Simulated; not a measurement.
# Magnetic state of CrTe2 monolayer from several starts, part 2 of 2

A self-consistent run ends on one state, which hangs on the start. Several orders of CrTe2 monolayer are therefore started and their energies compared.

Plane-wave spin-polarised DFT; first run at PBE with U = 3.5 eV on Cr d; each input names its own settings.

So far. Step 4 (Order 1, typed as ferro +): The run ends ferromagnetic, with moments up to 3.53 μB.

## 5. Start 2: antiferro q=(0,1/2,0) +−

Level of this step: PBE with U = 3.5 eV on Cr d; plane-wave spin-polarised DFT, collinear, PAW, self-consistent single point; PAW set soft_1.

Wavevectors q are in fractions of the reciprocal vectors of the first cell as typed.

Now an order with opposed moments, at the same cutoff and smearing.

The shells start from the occupation matrices of the lowest run so far, in the hope that the orders share one orbital state.

The cell is doubled to 6 atoms to hold this order.

File input.yaml:

```yaml
crystal:
  lattice:
    - [3.86325983, 0.0, 0.0]
    - [-3.86325982, 6.6913623, 0.0]
    - [0.0, 0.0, 18.073434]
  atoms:
    - { symbol: Cr, position: [0.0, 0.0, 0.5], spin: 3.0 }
    - { symbol: Cr, position: [0.0, 0.5, 0.5], spin: -3.0 }
    - { symbol: Te, position: [0.66666667, 0.166666665, 0.40705764] }
    - { symbol: Te, position: [0.66666667, 0.666666665, 0.40705764] }
    - { symbol: Te, position: [0.33333333, 0.333333335, 0.59294236] }
    - { symbol: Te, position: [0.33333333, 0.833333335, 0.59294236] }
magnetization:
  spin_polarized: true
kpoints:
  mp_grid: { grid: [8, 4, 1] }
hamiltonian:
  xc: pbe
  hubbard:
    occupation_matrices:
      a0_more:
        matrix:
          - [0.9875, 0.0, 0.0, 0.0, 0.0]
          - [0.0, 0.7915, 0.0, 0.0, -0.1213]
          - [0.0, 0.0, 0.7915, -0.1213, 0.0]
          - [0.0, 0.0, -0.1213, 0.9017, 0.0]
          - [0.0, -0.1213, 0.0, 0.0, 0.9017]
      a0_less:
        matrix:
          - [0.0444, 0.0, 0.0, 0.0, 0.0]
          - [0.0, 0.1521, 0.0, 0.0, 0.0749]
          - [0.0, 0.0, 0.1521, 0.0749, 0.0]
          - [0.0, 0.0, 0.0749, 0.0934, 0.0]
          - [0.0, 0.0749, 0.0, 0.0, 0.0934]
    sites:
      - { site: 0, l: d, u_eff: 3.5, starting_ns: [{ spin: up, occupation_matrix: a0_more }, { spin: down, occupation_matrix: a0_less }] }
      - { site: 1, l: d, u_eff: 3.5, starting_ns: [{ spin: up, occupation_matrix: a0_less }, { spin: down, occupation_matrix: a0_more }] }
    projectors: ortho-atomic
  pseudopotentials: { kind: paw, paw: { folder: soft_1 } }
scf:
  occupations: { method: fermi_dirac, width: 0.1 }
  lower_state_search: "off"
checkpoint:
  write: ground.run
  compress: false
  write_wavefunctions: false
  write_every: 100000
```

Run with:

```bash
$ dft run input.yaml --threads 4 --pin off --max-ram 8192MiB --backend cpu --events-out ev --progress --plain --runs-dir out
```

Numbers of over 12 decimals in the logs are rounded to 6 here.

The log of the run:

```text
[...]
Crystal: 6 atoms, lattice volume = 467.207 Å³
Basis set: ecut = 420 eV, 9151 PW (Γ)
Bands: 59, of which v1, the nominal top of the filled ones, is band 46 counted from 1 (45 counted from 0)
Symmetry: 4 space group operations
[...]
k-points: 13 of 32
[...]
Starting moments: Σ|m| = 6 μB on 2 of 6 sites
Starting magnetic order: antiferromagnet; a translation exchanges its spin sublattices: spin-degenerate at every k-point
[...]
SCF iter   1: F=—  HF=-34673.503163 eV  |F-HF|=—  |Δ(HF+E_count)|=         —  Δρ=3.06e-2 (↑3.06e-2 ↓3.06e-2)  dr2=1.81e1  dr2_m=8.71e-1  M=0.000 μB ∫|m|=6.741 μB  β_m=1.00  ethr=3.10e-3  ⟨swp⟩=7.6  Hψ=3258  notcnv=0  defer=28
[...]
SCF iter  10: F=—  HF=-34672.368962 eV  |F-HF|=—  |Δ(HF+E_count)|=   2.39e-3  Δρ=2.39e-5 (↑2.39e-5 ↓2.39e-5)  dr2=2.25e-6  dr2_m=1.41e-6  M=0.000 μB ∫|m|=8.752 μB  β_m=0.30  ethr=3.71e-9  ⟨swp⟩=3.0  Hψ=1440  notcnv=0  defer=54
[...]
spin-set hold released at iteration 10 (settled: charge residual and site-moment steps within their bounds): the magnetisation degrees of freedom join the quasi-Newton model from the next iteration; the mixer history was flushed
SCF iter  11: F=—  HF=-34672.370239 eV  |F-HF|=—  |Δ(HF+E_count)|=   1.28e-3  Δρ=3.05e-5 (↑3.05e-5 ↓3.05e-5)  dr2=1.57e-6  dr2_m=2.97e-6  M=0.000 μB ∫|m|=8.752 μB  β_m=0.65  ethr=2.45e-9  ⟨swp⟩=2.5  Hψ=1329  notcnv=0  defer=54
[...]
SCF iter  17: F=-34672.371508 eV  HF=-34672.371508 eV  |F-HF|=1.38e-10  |Δ(HF+E_count)|=   2.45e-8  Δρ=4.48e-7 (↑4.48e-7 ↓4.48e-7)  dr2=7.66e-10  dr2_m=6.70e-10  M=0.000 μB ∫|m|=8.750 μB  ethr=8.91e-11  ⟨swp⟩=1.0  Hψ=2209  notcnv=0
SCF 1 converged in 17 iterations: F = -34672.371508 eV  dr2 = 7.66e-10
[...]
SCF converged after 17 iterations
Magnetization: 0.0000 μB (46.0000 up, 46.0000 down)
Absolute magnetization: 8.7432 μB (∫|ρ↑−ρ↓|, with the PAW one-centre terms)
[...]
Per-site moments (μB) at R_I (Å): [(3.488110, 1.151800), (-3.488110, 1.151800), (-0.077686, 1.151800), (0.077686, 1.151800), (0.077686, 1.151800), (-0.077686, 1.151800)]
Free energy (F): -34672.371508 eV
[...]
Internal energy: -34672.247651 eV  (E = F + TS)
E sigma→0 (E₀):  -34672.309580 eV
Entropy (-TS):   -0.123856 eV (-20.643 meV/atom)
Fermi energy:    -0.433094 eV
[...]
--- Specified on-site occupations, and those of the state reported ---
  electrons in the specified blocks: 9.8186 specified, 9.8083 found
  site 1 (l=d) ↓: largest change of an orbital's occupation 0.0246; electrons 4.3739 specified, 4.3456 found; spectral distance 0.0250
  site 0 (l=d) ↑: largest change of an orbital's occupation 0.0246; electrons 4.3739 specified, 4.3456 found; spectral distance 0.0250
[...]
Occupation matrices written to <dir>
```

The job ended after 7.6 s (4 threads of Arm Neoverse V2, shared host; peak memory 1.3 GiB).

Site moment by atom:

| atom | site moment (μB) |
| --- | --- |
| Cr1 | 3.49 |
| Cr2 | -3.49 |
| Te3 | -0.08 |
| Te4 | 0.08 |
| Te5 | 0.08 |
| Te6 | -0.08 |

The run ends antiferromagnetic, with moments up to 3.49 μB, 22.0 meV an atom above the first run in free energy.

## 6. The states side by side

Lowest of the starts tried; no proof of the ground state. Ranking, by row:

| typed order | final state | order kept | energy over the lowest (meV an atom) | energy (meV a magnetic atom) | largest moment (μB) | net moment (μB a cell) | atoms |
| --- | --- | --- | --- | --- | --- | --- | --- |
| ferro + | ferromagnetic | yes | 0 | 0 | 3.533 | 2.801 | 3 |
| antiferro q=(0,1/2,0) +- | antiferromagnetic | yes | 22.02 | 66.07 | 3.488 | 0 | 6 |

## 7. Outcome

```json
{"lowest state found": "ferromagnetic (typed ferro +)", "largest site moment in that state": "3.53 μB", "net moment a cell in that state": "2.8 μB", "next state": "antiferromagnetic, 66.1 meV a magnetic atom higher"}
```

Of the runs that finished, the ferromagnetic state from the start «ferro +» lies lowest, with moments up to 3.53 μB, 66 meV a magnetic atom below the next, an antiferromagnetic state. The moments on Cr change by no more than 2 % between the orders, so they keep their size. A coupling run on the lowest state with moments reads a negative rotation (-15 meV a cell at q = (0.10, 0.10, 0.00) of its cell, a point of a coarse mesh), so another order, collinear or not, may lie lower; for orders in the ranking the self-consistent energies outweigh this reading.

**Limits.** Only free energies at a smearing of 0.1 eV are compared; with states at the Fermi level the differences shift at zero width. Only 2 distinct end states were reached, which is no proof of the ground state: further patterns and wavevectors are not in the ranking. This state has no gap, for one spin at least. Whether the real crystal is a metal was not checked: correlation or a distortion that this level or cell lacks can open a gap in such compounds, and a U can create order in a metal.

[Logs and program files are shortened in this print: banners, set-up blocks, solver, clock and traceback lines can be left out without a mark of their own.]

[Logs are printed without paths, hosts, clocks, repeated set-up lines and the standing remarks that a program may print on its own settings, such as how far it seeks lower states.]

[Hosts, paths, dates, database ids (printed as entryN), source tags and the programs' standing remarks are cut or masked in the printed files.]

[Where a cell is said to come from a database of computed structures, the database is the Materials Project.]
